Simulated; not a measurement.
System: P (layers cut from the bulk crystal).

The cell holds 4 atoms: 4 P. Its edges and angles: a = 4.439 Å, b = 3.297 Å, c = 27.400 Å, α = 90.0°, β = 90.0°, γ = 90.0°. It derives from P. Vacuum lies along c.

```xyz
4
Lattice="4.4391 0.0000 0.0000 0.0000 3.2971 0.0000 0.0000 0.0000 27.4000" Properties=species:S:1:pos:R:3
P     1.8534    1.3135   12.6391
P     0.3662    2.9620   12.6391
P     4.0729    2.9620   14.7609
P     2.5857    1.3135   14.7609
```

The structure was relaxed with PBE-D3(BJ). The runs that relaxed it are not among those shown. PAW set soft_2, made with PBE.

Gaps computed with an electronic-structure code without a self-energy: PBE 0.73 eV, r2SCAN 0.90 eV, HSE06 1.41 eV and PBE0 2.10 eV.

Q: Estimate the G0W0@PBE gap with 6×8×1 mesh, 651 empty bands, screening to 80 eV, default PAW files.

About 1.51 eV: on its mesh the run moves the gap from 0.74 eV by +0.77 eV. Among the scalar-relativistic levels given, HSE06 is nearest (−0.10 eV). Bands and cutoff are finite, so the gap is not at the basis limit. The miss can reach some tenths of an eV and take either sign; the mesh is an error of its own. The mesh in the plane is coarse for a sheet; gap and any exciton binding can still move on denser ones.

Measured cost of this study's runs, whether or not they are used above (P, 4 atoms), all on 1 × NVIDIA H100 80GB HBM3 (shared by up to 6 runs) with 2 threads of AMD EPYC 7R13 (Zen 3), shared host:

| run | level | k-mesh | cutoff | empty bands | screening cutoff | frequencies | wall time |
| --- | --- | --- | --- | --- | --- | --- | --- |
| SCF and bands | PBE | 4×6×1 | 420 eV | – | – | – | 3.4 s |
| G0W0 | PBE | 6×8×1 | 420 eV | 651 | 80 eV | contour deformation | 47 s |
| SCF and bands | HSE06 | 4×6×1 | 420 eV | – | – | – | 17 s |
| SCF and bands | r2SCAN | 6×8×1 | 500 eV | – | – | – | 6.3 s |
| SCF and bands | PBE0 | 4×6×1 | 420 eV | – | – | – | 32 s |

[Paths, hosts, dates, memory and timing lines, banners, echoed tables and standing remarks are left out of the program output.]

[Logs are printed without paths, hosts, clocks, repeated set-up lines and the standing remarks that a program may print on its own settings, such as how far it seeks lower states.]

[Runs of the session that timed out or met a known fault of the program may be left out.]

[Cells called generated may have been cut or substituted from an entry of the Crystallography Open Database or the Materials Project.]

[Hosts, paths, dates, database ids (printed as entryN), source tags and the programs' standing remarks are cut or masked in the printed files.]
